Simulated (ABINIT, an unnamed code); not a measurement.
# Quasiparticle gap of CaH2O2 (C2) in ABINIT

Aim: the G0W0 gap of CaH2O2 (C2) on LDA, step by step.

Main program and level: ABINIT 10.8.3; LDA and many-body steps on it, plane waves.

**1. The structure**

The structure is monoclinic, space group C2 (No. 5). Conventional cell: a = 6.317 Å, b = 3.591 Å, c = 5.011 Å, α = 90.00°, β = 97.25°, γ = 90.00°. Nearest to Ca lie 6 O at 2.38 to 2.39 Å. H has 1 O at 0.98 Å nearest. Nearest to O lie 2 H at 0.98 to 2.33 Å and 3 Ca at 2.38 to 2.39 Å. Farther neighbours and most contacts between anions are not listed.

The cell and positions are those that the Materials Project relaxed with its own functionals (PBE, PBE+U or r2SCAN), kept fixed.

**2. Ground state**

This step: ABINIT 10.8.3; DFT, LDA, plane waves, norm-conserving pseudopotentials.

The ground-state density comes first.

run.abi reads:

```
acell 3*1.0 Angstrom
rprim 
  3.158491000000 -1.795717000000 0.000000000000
  3.158491000000 1.795717000000 -0.000000000000
  -0.632559000000 -0.000000000000 4.971124000000
ntypat 3
znucl 20 1 8
natom 5
typat 1 2 2 3 3
xred 
  0.945035000000 0.054965000000 0.000000000000
  0.146910000000 0.430865000000 0.583473000000
  0.569135000000 0.853090000000 0.416527000000
  0.254064000000 0.361237000000 0.769702000000
  0.638763000000 0.745936000000 0.230298000000
pp_dirpath "pseudos"
pseudos "Ca.upf, H.upf, O.upf"
ecut 36
ngkpt 6 6 4
nshiftk 1
shiftk 0 0 0
kptopt 1
chksymbreak 0
nband 18
occopt 1
tolvrs 1e-10
nstep 60
prtwf 0
optforces 0
optstress 0
indata_prefix "in"
outdata_prefix "out"
tmpdata_prefix "tmp"
```

Started as:

```bash
> OMP_NUM_THREADS=1 mpirun -n 4 abinit run.abi > log
```

Numbers of over 12 decimals in the logs are rounded to 6 here.

Log:

```text
.Version 10.8.3 of ABINIT. v10.8.2 released Aug 2026.

 Symmetries : space group C2 (#  5); Bravais mC (1-face-center monocl.)
================================================================================
 Values of the parameters that define the memory need of the present run
     intxc =       0    ionmov =       0      iscf =       7    lmnmax =       6
     lnmax =       6     mgfft =      54  mpssoang =       3    mqgrid =    3001
     natom =       5  nloc_mem =       1    nspden =       1   nspinor =       1
    nsppol =       1      nsym =       2    n1xccc =    2501    ntypat =       3
    occopt =       1   xclevel =       1
-    mband =          18        mffmem =           1         mkmem =          12
       mpw =        3946          nfft =       86400          nkpt =          47
================================================================================
  Rough estimation (10% accuracy) of disk space for files :
================================================================================

--------------------------------------------------------------------------------
------------- Echo of variables that govern the present computation ------------
--------------------------------------------------------------------------------
 -outvars: echo values of preprocessed input variables --------
            acell      1.8897261259E+00  1.8897261259E+00  1.8897261259E+00 Bohr

      chksymbreak           0
             ecut      3.60000000E+01 Hartree
-          fftalg         312

              ixc       -1012
              kpt      0.00000000E+00  0.00000000E+00  0.00000000E+00
                       1.66666667E-01  0.00000000E+00  0.00000000E+00
                       3.33333333E-01  0.00000000E+00  0.00000000E+00
                       5.00000000E-01  0.00000000E+00  0.00000000E+00
                       1.66666667E-01  1.66666667E-01  0.00000000E+00
                       3.33333333E-01  1.66666667E-01  0.00000000E+00
                       5.00000000E-01  1.66666667E-01  0.00000000E+00
                      -3.33333333E-01  1.66666667E-01  0.00000000E+00
                      -1.66666667E-01  1.66666667E-01  0.00000000E+00
   [... 36 further rows ...]
                      -3.33333333E-01  3.33333333E-01  5.00000000E-01
                       5.00000000E-01  5.00000000E-01  5.00000000E-01
         kptrlatt        6    0    0      0    6    0      0    0    4
          kptrlen      3.78792420E+01
P           mkmem          12
            natom           5
            nband          18
            ngfft          40      40      54
             nkpt          47
            nstep          60
             nsym           2
           ntypat           3
              occ      2.000000  2.000000  2.000000  2.000000  2.000000  2.000000
                       2.000000  2.000000  2.000000  2.000000  2.000000  2.000000
                       0.000000  0.000000  0.000000  0.000000  0.000000  0.000000
        optforces           0
        optstress           0
            prtwf           0
            rprim      3.1584910000E+00 -1.7957170000E+00  0.0000000000E+00
[...]
spgroup           5

           tolvrs      1.00000000E-10

             xred      9.4503500000E-01  5.4965000000E-02  0.0000000000E+00
[...]
znucl       20.00000    1.00000    8.00000

================================================================================

 chkinp: Checking input parameters for consistency.

================================================================================
== DATASET  1 ==================================================================
-   mpi_nproc: 4, omp_nthreads: 1 (-1 if OMP is not activated)

--- !DatasetInfo
iteration_state: {dtset: 1, }
dimensions: {natom: 5, nkpt: 47, mband: 18, nsppol: 1, nspinor: 1, nspden: 1, mpw: 3946, }
cutoff_energies: {ecut:  36.0, pawecutdg:  -1.0, }
electrons: {nelect:   2.40000000E+01, charge:   0.00000000E+00, occopt:   1.00000000E+00, tsmear:   1.00000000E-02, }

 Real(R)+Recip(G) space primitive vectors, cartesian coordinates (Bohr,Bohr^-1):
 R(1)=  5.9686830 -3.3934133  0.0000000  G(1)=  0.0837706 -0.1473443  0.0106595
 R(2)=  5.9686830  3.3934133  0.0000000  G(2)=  0.0837706  0.1473443  0.0106595
 R(3)= -1.1953633  0.0000000  9.3940629  G(3)=  0.0000000  0.0000000  0.1064502
 Unit cell volume ucvol=  3.8053861E+02 bohr^3
 Angles (23,13,12)=  9.62999696E+01  9.62999696E+01  5.92396100E+01 degrees

 getcut: wavevector=  0.0000  0.0000  0.0000  ngfft=  40  40  54
         ecut(hartree)=     36.000   => boxcut(ratio)=   2.11131

--- Pseudopotential description ------------------------------------------------
- Ca Generated using ONCVPSP code by D. R. Hamann
- 20.00000  10.00000  180309                  znucl, zion, pspdat
12 -1012 2 -1 1724                            pspcod,pspxc,lmax,lloc,mmax
     nproj     2     2     2
  pspatm : epsatm=   12.51424511
         --- l  ekb(1:nproj) -->
[...]
pspatm: atomic psp has been read  and splines computed

- H Generated using ONCVPSP code by D. R. Hamann
-  1.00000   1.00000  180309                  znucl, zion, pspdat
12 -1012 1 -1 1180                            pspcod,pspxc,lmax,lloc,mmax
     nproj     2     1     0
  pspatm : epsatm=    0.35439867
         --- l  ekb(1:nproj) -->
[...]
1   -0.275071
 pspatm: atomic psp has been read  and splines computed

- O Generated using ONCVPSP code by D. R. Hamann
-  8.00000   6.00000  201201                  znucl, zion, pspdat
12 -1012 2 -1 926                             pspcod,pspxc,lmax,lloc,mmax
     nproj     2     2     1
  pspatm : epsatm=    6.27558587
         --- l  ekb(1:nproj) -->
[...]
2   -1.033686
 pspatm: atomic psp has been read  and splines computed

   6.18581140E+02                                ecore*ucvol(ha*bohr**3)
--------------------------------------------------------------------------------

_setup2: Arith. and geom. avg. npw (full set) are    3926.285    3926.276

================================================================================

--- !BeginCycle
iteration_state: {dtset: 1, }
solver: {iscf: 7, nstep: 60, nline: 4, wfoptalg: 0, }
tolerances: {tolvrs: 1.00E-10, }

     iter   Etot(hartree)      deltaE(h)  residm     vres2
 ETOT  1  -72.742846299484    -7.274E+01 7.476E-02 1.158E+03
 ETOT  2  -72.621917195698     1.209E-01 3.686E-02 1.295E+03
 ETOT  3  -73.022333665196    -4.004E-01 7.843E-03 4.501E+01
 ETOT  4  -73.030140407402    -7.807E-03 4.560E-03 1.147E+00
 ETOT  5  -73.030183565642    -4.316E-05 1.364E-03 1.086E-01
 ETOT  6  -73.030206612377    -2.305E-05 2.138E-03 4.059E-03
 ETOT  7  -73.030206839266    -2.269E-07 1.121E-03 1.548E-04
 ETOT  8  -73.030206861114    -2.185E-08 2.193E-03 9.378E-06
 ETOT  9  -73.030206862195    -1.080E-09 1.164E-03 2.351E-06
 ETOT 10  -73.030206862583    -3.879E-10 1.479E-03 8.101E-08
 ETOT 11  -73.030206862605    -2.260E-11 7.634E-04 1.304E-09
 ETOT 12  -73.030206862604     9.095E-13 7.390E-04 8.881E-11

 At SCF step   12       vres2   =  8.88E-11 < tolvrs=  1.00E-10 =>converged.

--- !ResultsGS
iteration_state: {dtset: 1, }
comment   : Summary of ground state results
lattice_vectors:
- [  5.9686830,  -3.3934133,   0.0000000, ]
- [  5.9686830,   3.3934133,  -0.0000000, ]
- [ -1.1953633,  -0.0000000,   9.3940629, ]
lattice_lengths: [   6.86589,    6.86589,    9.46981, ]
lattice_angles: [ 96.300,  96.300,  59.240, ] # degrees, (23, 13, 12)
lattice_volume:   3.8053861E+02
convergence: {deltae:  9.095E-13, res2:  8.881E-11, residm:  7.390E-04, diffor:  0.000E+00, }
etotal    :  -7.30302069E+01
entropy   :   0.00000000E+00
fermie    :   1.58557734E-02
cartesian_stress_tensor: null
pressure_GPa: null
xred      :
- [  9.4504E-01,   5.4965E-02,   0.0000E+00, Ca]
- [  1.4691E-01,   4.3087E-01,   5.8347E-01,  H]
- [  5.6914E-01,   8.5309E-01,   4.1653E-01,  H]
- [  2.5406E-01,   3.6124E-01,   7.6970E-01,  O]
- [  6.3876E-01,   7.4594E-01,   2.3030E-01,  O]
cartesian_forces: null
force_length_stats: {min: null, max: null, mean: null, }

 Integrated electronic density in atomic spheres:
 ------------------------------------------------
 Atom  Sphere_radius  Integrated_density
[...]
================================================================================

 ----iterations are completed or convergence reached----

 Mean square residual over all n,k,spin=   59.455E-07; max=  73.900E-05
 reduced coordinates (array xred) for    5 atoms
       0.945035000000      0.054965000000      0.000000000000
       0.146910000000      0.430865000000      0.583473000000
       0.569135000000      0.853090000000      0.416527000000
       0.254064000000      0.361237000000      0.769702000000
       0.638763000000      0.745936000000      0.230298000000
 rms dE/dt=  0.0000E+00; max dE/dt=  0.0000E+00; dE/dt below (all hartree)
    1       0.000000000000      0.000000000000      0.000000000000
    2       0.000000000000      0.000000000000      0.000000000000
    3       0.000000000000      0.000000000000      0.000000000000
    4       0.000000000000      0.000000000000      0.000000000000
    5       0.000000000000      0.000000000000      0.000000000000

 cartesian coordinates (angstrom) at end:
    1      3.158491    -1.598314     0.000000
    2      1.455816     0.509903     2.900517
    3      4.228607     0.509903     2.070607
    4      1.456541     0.192452     3.826284
    5      4.227882     0.192452     1.144840
 length scales=  1.889726125908  1.889726125908  1.889726125908 bohr
              =  1.000000000000  1.000000000000  1.000000000000 angstroms
 prteigrs : about to open file out_EIG
 Fermi (or HOMO) energy (hartree) =   0.01586   Average Vxc (hartree)=  -0.34946
 Eigenvalues (hartree) for nkpt=  47  k points:
 kpt#   1, nband= 18, wtk=  0.00694, kpt=  0.0000  0.0000  0.0000 (reduced coord)
  -1.33268   -0.66068   -0.63972   -0.63966   -0.60512   -0.56371   -0.17938   -0.10903
  -0.01962   -0.01821    0.01305    0.01387    0.16039    0.29081    0.29932    0.30308
   0.32950    0.36482
 prteigrs : prtvol=0 or 1, do not print more k-points.

--- !EnergyTerms
iteration_state     : {dtset: 1, }
comment             : Components of total free energy in Hartree
kinetic             :  3.65696638772858E+01
hartree             :  2.11990535102552E+01
xc                  : -1.62474773815717E+01
Ewald energy        : -4.48225895556403E+01
psp_core            :  1.62554105646061E+00
local_psp           : -6.89188634889338E+01
non_local_psp       : -2.43553488045999E+00
total_energy        : -7.30302068626042E+01
total_energy_eV     : -1.98725316656221E+03
band_energy         : -9.57937874536973E+00

== END DATASET(S) ==============================================================
================================================================================

 -outvars: echo values of variables after computation  --------
           etotal     -7.3030206863E+01
            nband          18
             nkpt          47
          spgroup           5
 [... the other variables as echoed above ...]

 Calculation completed.
```

Run time: 24 s. Hardware: 4 MPI ranks of Intel Xeon 6975P-C (Granite Rapids), shared host; peak memory 0.4 GiB.

This step gave:

```
total energy               : -1987.2532 eV
gap                        : 3.933 eV
k of the valence top       : 0, 0, 0.5
k of the conduction bottom : 0, 0, 0
least direct gap           : 3.987 eV
```

The gap is indirect, with the least direct gap 0.05 eV higher.

(Part 1 of 3 ends here.)

[Paths, hosts, dates, memory and timing lines, banners, echoed tables and standing remarks are left out of the program output.]

[Logs are printed without paths, hosts, clocks, repeated set-up lines and the standing remarks that a program may print on its own settings, such as how far it seeks lower states.]

[Runs of the session that timed out or met a known fault of the program may be left out.]

[Hosts, paths, dates, database ids (printed as entryN), source tags and the programs' standing remarks are cut or masked in the printed files.]

[G0W0 gaps are taken among the corrected bands and points alone; a level outside them can change the order at an edge.]

[Where the unnamed code stands beside ABINIT at settings called matched, ABINIT's density can come from a denser mesh and the files from another edition; pairs whose starting gaps differed by over 0.03 eV were left out, so agreement reads better than it is.]
